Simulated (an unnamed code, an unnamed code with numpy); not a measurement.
## FeAs2 (Lollingite): the band gap under zero-point and thermal motion

Wanted: the zero-point renormalisation and temperature dependence of the gap of FeAs2 (Lollingite). The cell was relaxed beforehand at this level; its volume lies 5.9 % under that of the starting entry.

Method: DFT LDA, scalar-relativistic, plane waves, PAW, in the unnamed code.

**What experiment says.**

“Huge Thermoelectric Power Factor: FeSb2 versus FeAs2 and RuSb2” (2009, arxiv:0910.0784) reports for FeAs2, marcasite, by electrical resistivity, Arrhenius fit (single crystal grown by chemical vapor transport): band gap (transport gap from activated resistivity above 200 K, current along a) 0.2 eV [transport activation gap from resistivity fit above 200 K, not an optical or …].

Most raw output is cut from this account.

**1. Set-up**

The structure is orthorhombic, space group Pnnm (No. 58). Conventional cell: a = 5.203 Å, b = 5.858 Å, c = 2.822 Å, α = 90.00°, β = 90.00°, γ = 90.00°. Nearest to Fe lie 6 As at 2.31 to 2.33 Å. Nearest to As lie 3 Fe at 2.31 to 2.33 Å and 1 As at 2.49 Å. Farther neighbours are not listed.

**2. Tight relaxation**

The runs that follow take small differences, which need a base closer to rest than an ordinary relaxation gives.

The input, input.yaml:

```yaml
crystal:
  lattice:
    - [5.2029816063, 0.0, 0.0]
    - [0.0, 5.8580918571, 0.0]
    - [0.0, 0.0, 2.8222260009]
  atoms:
    - { symbol: Fe, position: [0.0, 0.0, 0.0] }
    - { symbol: Fe, position: [0.5, 0.5, 0.5] }
    - { symbol: As, position: [0.1798393956, 0.3603358675, 0.0] }
    - { symbol: As, position: [0.8201606044, 0.6396641325, 0.0] }
    - { symbol: As, position: [0.6798393956, 0.1396641325, 0.5] }
    - { symbol: As, position: [0.3201606044, 0.8603358675, 0.5] }
kpoints:
  mp_grid: { grid: [8, 6, 12] }
hamiltonian:
  xc: lda
scf:
  occupations: { method: gaussian, width: 0.01 }
output:
  forces: true
  stress: true
  eigenvalues: true
relax:
  adjacent_minimum: "off"
  f_tol: 0.001
  max_steps: 60
  cell: { stress_tol: 0.01 }
```

On the command line:

```
$ dft run input.yaml --threads 16 --pin off --max-ram 61440MiB --backend cuda --events-out ev --progress --plain --runs-dir out
```

The job ended after 4.4 s (1 × NVIDIA GB200 with 16 threads of Arm Neoverse V2, shared host; peak memory 1.2 GiB; 14 s of CPU time).

This run has no spin polarisation, although Fe can carry a moment.

Little changed from the start: no atom moved by 0.005 Å and no cell edge by 0.1 %.

This step gave:

| Property | Result |
| --- | --- |
| free energy | -27937.0092 eV |
| pressure | -3.96e-4 GPa |
| energy per atom | -4656.1682 eV |
| volume per atom | 14.34 Å³ |
| VBM k | -0.5, -0.5, -0.5 |
| CBM k | 0, 0, 0.25 |
| gap on the ground-state mesh | 0.2237 eV |
| direct gap on the ground-state mesh | 0.5163 eV |

**3. Effective masses**

Central differences along 13 directions give the curvature at each extremum. Two step lengths are used, which the caption names.

The input, input.yaml:

```yaml
crystal:
  lattice:
    - [5.2029864882, 0.0, 0.0]
    - [0.0, 5.8581415471, 0.0]
    - [0.0, 0.0, 2.8222336021]
  atoms:
    - { symbol: Fe, position: [0.0, 0.0, 0.0] }
    - { symbol: Fe, position: [0.5, 0.5, 0.5] }
    - { symbol: As, position: [0.1798419133, 0.3603163228, 0.0] }
    - { symbol: As, position: [0.8201580867, 0.6396836772, 0.0] }
    - { symbol: As, position: [0.6798419133, 0.1396836772, 0.5] }
    - { symbol: As, position: [0.3201580867, 0.8603163228, 0.5] }
kpoints:
  mp_grid: { grid: [8, 6, 12] }
hamiltonian:
  xc: lda
scf:
  occupations: { method: gaussian, width: 0.01 }
  n_extra_bands: 12
output:
  eigenvalues: true
  eigenstates:
    kpoints:
      - [0.0, 0.0, 0.287743778]
      - [0.006624648, 0.0, 0.287743778]
      - [0.0, 0.007458817, 0.287743778]
      - [0.0, 0.0, 0.291337158]
      - [0.004684334, 0.00527418, 0.287743778]
      - [0.004684334, -0.00527418, 0.287743778]
      - [0.004684334, 0.0, 0.290284681]
      - [0.004684334, 0.0, 0.285202875]
      [... 204 more points cut here ...]
checkpoint:
  read: start.run
  write: ck
  compress: false
  write_wavefunctions: false
  write_every: 100000
```

Wall time 2.1 s (1 × NVIDIA GB200 with 16 threads); peak memory 1.2 GiB; 6.2 s of CPU time.

This step gave:

```yaml
gap: 0.2057 eV
least_direct_gap_at_the_extrema: 0.5761 eV
```

Principal masses from central differences at 0.008 and 0.03 1/Å; none where several bands meet, where no mass tensor could be fitted or where the gap at the point is too small for a parabola. Band extrema:

| band | point | k1 | k2 | k3 | valleys in the zone | degeneracy | E - E_VBM (eV) | direct gap there (eV) | m1 (m_e) | m2 (m_e) | m3 (m_e) | DOS mass of one valley (m_e) | conductivity mass (m_e) | non-parabolicity (1/eV) |
| --- | --- | --- | --- | --- | --- | --- | --- | --- | --- | --- | --- | --- | --- | --- |
| conduction | (0,0,0.29) | 0 | 0 | 0.2877 | 2 | 1 | 0.2057 | 0.6549 | 0.771 | 1.61 | 4.7 | 1.8 | 1.41 | - |
| conduction | (-0.5,-0.5,0.36) | -0.5 | -0.5 | 0.3593 | 2 | 2 | 0.484 | 0.7216 | - | - | - | - | - | - |
| valence | (-0.5,-0.5,-0.5) | -0.5 | -0.5 | -0.5 | 1 | 2 | 0 | 0.5761 | - | - | - | - | - | - |
| valence | (0,-0.5,0.19) | 0 | -0.5 | 0.1857 | 2 | 2 | -0.0382 | 1.279 | - | - | - | - | - | - |

Cartesian directions of the cell. Directional masses, by row:

```csv
band,point,branch from the edge,offset from the edge (eV),m along 100 (m_e),m along 010 (m_e),m along 001 (m_e),m along 110 (m_e),m along 101 (m_e),m along 011 (m_e),m along 111 (m_e)
conduction,"(0,0,0.29)",1,0,0.77,4.65,1.61,1.33,1.04,2.39,1.41
conduction,"(-0.5,-0.5,0.36)",1,0,3.51,0.52,1.13,2.73,1.71,0.717,1.85
conduction,"(-0.5,-0.5,0.36)",2,0,3.51,0.52,1.13,0.546,1.71,0.717,0.662
valence,"(-0.5,-0.5,-0.5)",1,0,0.414,0.618,0.976,0.582,0.581,0.756,0.681
valence,"(-0.5,-0.5,-0.5)",2,0,0.414,0.618,0.976,0.428,0.581,0.756,0.527
valence,"(0,-0.5,0.19)",1,0,0.902,-,2.24,-,1.29,-,-
valence,"(0,-0.5,0.19)",2,0,0.902,0.263,2.24,0.309,1.29,0.348,0.372
```

The refined gap is 0.206 eV, 18 meV under the value on the ground-state mesh, which misses an extremum.

**4. Zone-centre phonons and dielectric response**

The response to fields and displacements at Γ gives ε∞, the Born charges and the optical modes.

input.yaml, the sections that differ from step 3:

```yaml
scf:
  occupations: { method: fixed }
output:
  eigenvalues: true
phonons:
  method: dfpt
  dielectric: true
  rigid_motions: translations
# crystal, kpoints, hamiltonian: as in step 3
# checkpoint: removed
```

The job ended after 24 s (1 × NVIDIA GB200 with 16 threads; peak memory 6.2 GiB).

This step gave:

| Quantity | Value |
| --- | --- |
| point group | mmm |

ε∞:

```
25.98  0.00  0.00
 0.00 37.06  0.00
 0.00  0.00 23.55
```

ε₀ (ions relaxed, fixed cell):

```
39.56  0.00  0.00
 0.00 50.84  0.00
 0.00  0.00 48.00
```

Born charge (rows field, columns displacement) (e), principal values of the symmetric part by kind of site:

| atom | atoms with these values | low | middle | high | mean |
| --- | --- | --- | --- | --- | --- |
| Fe1 | 2 | -7.20 | -7.11 | -5.73 | -6.68 |
| As3 | 4 | 3.02 | 3.40 | 3.60 | 3.34 |

In full for Fe1:

```
-6.57  0.41  0.00
 0.94 -6.27  0.00
 0.00  0.00 -7.20
```

No LO-TO term; unit eigenvectors of the mass-weighted matrix. Modes at Γ, with each element's share of the kinetic energy:

| mode | frequency (cm⁻¹) | symmetry | Fe % | As % |
| --- | --- | --- | --- | --- |
| 1 | 0.0 | - | 27 | 73 |
| 2 | 0.0 | - | 27 | 73 |
| 3 | 0.0 | - | 27 | 73 |
| 4 | 132.3 | Au | 4 | 96 |
| 5 | 145.3 | B2g | 0 | 100 |
| 6 | 153.6 | B3g | 0 | 100 |
| 7 | 165.3 | B2u | 11 | 89 |
| 8 | 187.4 | B3u | 12 | 88 |
| 9 | 241.3 | Ag | 0 | 100 |
| 10 | 244.1 | B1u | 73 | 27 |
| 11 | 247.9 | - | 96 | 4 |
| 12 | 248.1 | - | 0 | 100 |
| 13 | 277.3 | B1g | 0 | 100 |
| 14 | 280.5 | B2u | 88 | 12 |
| 15 | 295.2 | - | 0 | 100 |
| 16 | 296.5 | - | 97 | 3 |
| 17 | 321.5 | B3u | 64 | 36 |
| 18 | 348.7 | B2u | 74 | 26 |

Displacements in mode 4 (132.3 cm⁻¹), the largest set to 1:
```
Fe1  0.00  0.00  0.34
Fe2  0.00  0.00 -0.34
As3  0.00  0.00 -1.00
As4  0.00  0.00 -1.00
As5  0.00  0.00  1.00
As6  0.00  0.00  1.00
```

Displacements in mode 15 (295.2 cm⁻¹), the largest set to 1:
```
Fe1  0.00  0.00  0.00
Fe2  0.00  0.00  0.00
As3  0.99  1.00  0.00
As4 -0.99 -1.00  0.00
As5 -0.99  1.00  0.00
As6  0.99 -1.00  0.00
```

The ions raise the dielectric constant from 28.9 to 46.1, as means over the axes. At Γ itself the modes leave out the LO-TO term; with it the longitudinal polar modes lie above their transverse partners. The program warns that the force constants are not converged on this k-mesh, which bears on the modes and on the static constant.

**5. Phonons, q mesh 1×1×2**

input.yaml, as its differences from that of step 4:

```diff
@@ -22,3 +22,9 @@
   method: dfpt
-  dielectric: true
-  rigid_motions: translations
+  qmesh: [1, 1, 2]
+  temperatures: { t_max: 1000, t_step: 50 }
+  qpath:
+    path:
+      - [[0.0, 0.0, 0.0], [0.0, 0.0, 0.5], [0.5, 0.0, 0.5], [0.5, 0.0, 0.0], [0.0, 0.0, 0.0], [0.0, 0.5, 0.0], [0.0, 0.5, 0.5], [0.5, 0.5, 0.5], [0.5, 0.5, 0.0], [0.0, 0.5, 0.0]]
+      - [[0.5, 0.0, 0.0], [0.5, 0.5, 0.0]]
+      - [[0.0, 0.5, 0.5], [0.0, 0.0, 0.5]]
+    npoints: 10
```

The job ended after 6.6 s (1 × NVIDIA GB200 with 16 threads; peak memory 5 GiB; 27 s of CPU time).

This step gave:

- lowest frequency on the path: 0 cm⁻¹
- zero point energy: 0.2560 eV/cell
- unstable on mesh: no
- share of imaginary modes: 0
- highest frequency on the path or at a solved wavevector: 354 cm⁻¹
- mean frequency: 229.4 cm⁻¹
- mean sound speed: 4.347 km/s
- Debye temperature (second moment): 446 K, from the second moment of the spectrum
- logarithmic mean frequency: 216.8 cm⁻¹

No LO-TO term. The phonon branches at the labelled points (cm⁻¹):

| point | branch 1 | branch 2 | branch 3 | branch 4 | branch 15 | branch 16 | branch 17 | branch 18 |
| --- | --- | --- | --- | --- | --- | --- | --- | --- |
| Γ | 0 | 0 | 0 | 132 | 295 | 296 | 322 | 349 |
| halfway | 78 | 105 | 160 | 177 | 302 | 314 | 316 | 330 |
| X | 122 | 122 | 210 | 210 | 318 | 318 | 343 | 343 |
| halfway | 121 | 121 | 199 | 199 | 316 | 316 | 343 | 343 |
| S | 120 | 120 | 192 | 192 | 314 | 314 | 342 | 342 |
| halfway | 120 | 120 | 168 | 168 | 314 | 314 | 324 | 324 |
| Y | 106 | 106 | 124 | 124 | 302 | 302 | 346 | 346 |
| halfway | 56 | 68 | 90 | 134 | 298 | 302 | 331 | 351 |
| Γ | 0 | 0 | 0 | 132 | 295 | 296 | 322 | 349 |
| halfway | 50 | 63 | 88 | 121 | 296 | 318 | 324 | 346 |
| Z | 92 | 92 | 115 | 115 | 313 | 313 | 337 | 337 |
| halfway | 136 | 136 | 164 | 164 | 311 | 311 | 329 | 329 |
| U | 141 | 141 | 199 | 199 | 316 | 316 | 347 | 347 |
| halfway | 140 | 140 | 201 | 201 | 319 | 319 | 344 | 344 |
| R | 139 | 139 | 203 | 203 | 324 | 324 | 339 | 339 |
| halfway | 143 | 143 | 176 | 176 | 302 | 302 | 336 | 336 |
| T | 111 | 111 | 133 | 133 | 301 | 301 | 354 | 354 |
| halfway | 100 | 100 | 131 | 131 | 304 | 304 | 348 | 348 |
| Z | 92 | 92 | 115 | 115 | 313 | 313 | 337 | 337 |
| jump to Y | 106 | 106 | 124 | 124 | 302 | 302 | 346 | 346 |
| halfway | 108 | 108 | 136 | 136 | 301 | 301 | 351 | 351 |
| T | 111 | 111 | 133 | 133 | 301 | 301 | 354 | 354 |
| jump to U | 141 | 141 | 199 | 199 | 316 | 316 | 347 | 347 |
| halfway | 131 | 131 | 206 | 206 | 317 | 317 | 345 | 345 |
| X | 122 | 122 | 210 | 210 | 318 | 318 | 343 | 343 |

Tetrahedra on 12 11 22, mean over bins of 5 cm⁻¹. Phonon density of states against wavenumber; read off at these points:

```csv
wavenumber (cm⁻¹),phonon density of states (1/cm⁻¹/cell)
2,1.0e-5
12,1.0e-4
22,3.9e-4
32,0.00101
42,0.00201
48,0.00257
58,0.00392
68,0.0057
78,0.00831
88,0.0118
98,0.0166
108,0.0255
118,0.0415
128,0.0683
132,0.0691
138,0.0876
142,0.0519
152,0.0451
162,0.0440
172,0.0656
182,0.0863
192,0.0769
202,0.0786
212,0.111
222,0.0865
228,0.0888
238,0.0720
248,0.183
258,0.0444
268,0.0314
278,0.0243
288,0.0253
298,0.117
308,0.0740
312,0.101
322,0.0526
332,0.0810
342,0.0835
352,0.0157
```

On this path the spectrum ends at 354 cm⁻¹ (at T). No branch goes imaginary on this path.

**6. The crystal at rest, 12 atoms**

The undisplaced cell with the same mesh and settings, so that errors cancel in the differences.

System of this step: FeAs2 (Lollingite). Symmetry: Pnnm, No. 58, orthorhombic system. Conventional cell: a = 5.203 Å, b = 5.858 Å, c = 2.822 Å, α = 90.00°, β = 90.00°, γ = 90.00°. Nearest to Fe lie 6 As at 2.31 to 2.33 Å. Nearest to As lie 3 Fe at 2.31 to 2.33 Å and 1 As at 2.49 Å. Farther neighbours are not listed.

The input, input.yaml:

```yaml
crystal:
  lattice:
    - [5.2029864882, 0.0, 0.0]
    - [0.0, 5.8581415471, 0.0]
    - [0.0, 0.0, 5.6444672042]
  atoms:
    - { symbol: Fe, position: [0.0, 0.0, 0.0] }
    - { symbol: Fe, position: [0.0, 0.0, 0.5] }
    - { symbol: Fe, position: [0.5, 0.5, 0.25] }
    - { symbol: Fe, position: [0.5, 0.5, 0.75] }
    - { symbol: As, position: [0.1798419133, 0.3603163228, 0.0] }
    - { symbol: As, position: [0.1798419133, 0.3603163228, 0.5] }
    - { symbol: As, position: [0.8201580867, 0.6396836772, 0.0] }
    - { symbol: As, position: [0.8201580867, 0.6396836772, 0.5] }
    - { symbol: As, position: [0.6798419133, 0.1396836772, 0.25] }
    - { symbol: As, position: [0.6798419133, 0.1396836772, 0.75] }
    - { symbol: As, position: [0.3201580867, 0.8603163228, 0.25] }
    - { symbol: As, position: [0.3201580867, 0.8603163228, 0.75] }
kpoints:
  mp_grid: { grid: [3, 3, 3] }
hamiltonian:
  xc: lda
scf:
  occupations: { method: gaussian, width: 0.01 }
  n_extra_bands: 8
output:
  stress: true
  eigenvalues: true
  eigenstates: { kpoints: [[0.5, 0.5, 0.0], [0.0, 0.0, 0.424512443]] }
```

It took 1.5 s on 1 × NVIDIA GB200 with 16 threads; peak memory 1.1 GiB.

Numbers from this step:

```yaml
free_energy: -55873.9823 eV
pressure: 0.005342 GPa
energy_per_atom: -4656.1652 eV
```

From the run's Fermi level; bands 1 to 92 are filled. Levels at the listed points:

```csv
k1,k2,k3,band 90 (eV),band 91 (eV),band 92 (eV),band 93 (eV),band 94 (eV),band 95 (eV)
0.5,0.5,0,-0.2826,-0.0714,-0.0714,0.5018,0.5018,1.405
0,0,0.4245,-0.637,-0.5308,-0.5166,0.1295,0.226,0.7928
```

The run ends at a pressure of 0.01 GPa.

**7. Displaced supercell, sign 1**

All modes are displaced at once by their r.m.s. amplitudes at 0 K with random signs.

The input, input.yaml:

```yaml
crystal:
  lattice:
    - [5.2029864882, 0.0, 0.0]
    - [0.0, 5.8581415471, 0.0]
    - [0.0, 0.0, 5.6444672042]
  atoms:
    - { symbol: Fe, position: [0.0080835398, 0.0041243583, -0.0023950166] }
    - { symbol: Fe, position: [-0.0041571279, -0.0060769849, 0.4893164126] }
    - { symbol: Fe, position: [0.4973043439, 0.5012370876, 0.2484870841] }
    - { symbol: Fe, position: [0.4941175408, 0.5046080742, 0.7539558866] }
    - { symbol: As, position: [0.1863719396, 0.3625225572, 0.0044988946] }
    - { symbol: As, position: [0.1808489398, 0.3660422275, 0.5115076057] }
    - { symbol: As, position: [0.8283050637, 0.6414836226, 0.0036724948] }
    - { symbol: As, position: [0.8180157964, 0.6396175753, 0.4928840284] }
    - { symbol: As, position: [0.6713326902, 0.123887895, 0.248086444] }
    - { symbol: As, position: [0.6732978046, 0.1459926438, 0.7497299967] }
    - { symbol: As, position: [0.322486659, 0.8597613172, 0.2464294391] }
    - { symbol: As, position: [0.3228083898, 0.8577907466, 0.7511186767] }
kpoints:
  mp_grid: { grid: [3, 3, 3] }
hamiltonian:
  xc: lda
scf:
  occupations: { method: gaussian, width: 0.01 }
  n_extra_bands: 8
output:
  stress: true
  eigenvalues: true
  eigenstates: { kpoints: [[0.5, 0.5, 0.0], [0.0, 0.0, 0.424512443]] }
```

It took 1.5 s on 1 × NVIDIA GB200 with 16 threads; peak memory 1.2 GiB.

Numbers from this step:

```yaml
free_energy: -55873.7349 eV
pressure: 0.4926 GPa
energy_per_atom: -4656.1446 eV
```

From the run's Fermi level; bands 1 to 92 are filled. Levels at the listed points:

| k1 | k2 | k3 | band 90 (eV) | band 91 (eV) | band 92 (eV) | band 93 (eV) | band 94 (eV) | band 95 (eV) |
| --- | --- | --- | --- | --- | --- | --- | --- | --- |
| 0.5 | 0.5 | 0 | -0.2466 | -0.1564 | -0.006 | 0.4846 | 0.5301 | 1.371 |
| 0 | 0 | 0.4245 | -0.6229 | -0.5478 | -0.4971 | 0.0997 | 0.2316 | 0.7348 |

The run ends at a pressure of 0.49 GPa.

**8. Displaced supercell, sign -1**

The mirror configuration, which cancels the odd orders.

The input, input.yaml:

```yaml
crystal:
  lattice:
    - [5.2029864882, 0.0, 0.0]
    - [0.0, 5.8581415471, 0.0]
    - [0.0, 0.0, 5.6444672042]
  atoms:
    - { symbol: Fe, position: [-0.0080835398, -0.0041243583, 0.0023950166] }
    - { symbol: Fe, position: [0.0041571279, 0.0060769849, 0.5106835874] }
    - { symbol: Fe, position: [0.5026956561, 0.4987629124, 0.2515129159] }
    - { symbol: Fe, position: [0.5058824592, 0.4953919258, 0.7460441134] }
    - { symbol: As, position: [0.173311887, 0.3581100884, -0.0044988946] }
    - { symbol: As, position: [0.1788348868, 0.3545904181, 0.4884923943] }
    - { symbol: As, position: [0.8120111097, 0.6378837318, -0.0036724948] }
    - { symbol: As, position: [0.822300377, 0.6397497791, 0.5071159716] }
    - { symbol: As, position: [0.6883511364, 0.1554794594, 0.251913556] }
    - { symbol: As, position: [0.686386022, 0.1333747106, 0.7502700033] }
    - { symbol: As, position: [0.3178295144, 0.8608713284, 0.2535705609] }
    - { symbol: As, position: [0.3175077836, 0.862841899, 0.7488813233] }
kpoints:
  mp_grid: { grid: [3, 3, 3] }
hamiltonian:
  xc: lda
scf:
  occupations: { method: gaussian, width: 0.01 }
  n_extra_bands: 8
output:
  stress: true
  eigenvalues: true
  eigenstates: { kpoints: [[0.5, 0.5, 0.0], [0.0, 0.0, 0.424512443]] }
```

Run time: 1.5 s. Hardware: 1 × NVIDIA GB200 with 16 threads; peak memory 1.2 GiB.

This step gave:

- free energy: -55873.7346 eV
- pressure: 0.7229 GPa

The run ends at a pressure of 0.72 GPa.

**9. The gap's renormalisation, supercell 1×1×2, supercell k mesh 3×3×3**

Each thermal configuration displaces all atoms of the supercell along all modes at once, with r.m.s. amplitudes and random signs, and is paired with its mirror image. A pair's edges are averaged and taken against the cell at rest. The pairs give the spread. Only the first pair of displaced runs is shown.

This step: DFT LDA, scalar-relativistic, plane waves, PAW (unnamed code with numpy post-processing).

Numbers from this step:

```
gap at rest                : 0.2008 eV
modes left out             : 0
atoms                      : 12
zero point renormalisation : -47.2 meV
Fröhlich term left out     : -23.3 meV at 0 K: isotropic Froehlich term of the waves longer than the supercell, not in the shifts above
```

Fixed cell; edges from the mean electrostatic potential; means over the degenerate sets; no Froehlich term for waves longer than the supercell; rows above 0 K are left out, by a rule for cells under 30 atoms. Renormalisation, by row:

| T (K) | pairs of lines | gap shift (meV) | standard error (meV) | valence edge (meV) | conduction edge (meV) | potential energy (meV/atom) | harmonic value (meV/atom) | pressure change (GPa) |
| --- | --- | --- | --- | --- | --- | --- | --- | --- |
| 0 | 6 | -47.2 | 5.9 | 27.5 | -19.7 | 20.64 | 20.67 | 0.58 |

(Continued in part 2 of 3.)

[Launcher and loader lines and one remark on files are left out of these logs.]

[Logs are printed without paths, hosts, clocks, repeated set-up lines and the standing remarks that a program may print on its own settings, such as how far it seeks lower states.]

[Hosts, paths, dates, database ids (printed as entryN), source tags and the programs' standing remarks are cut or masked in the printed files.]
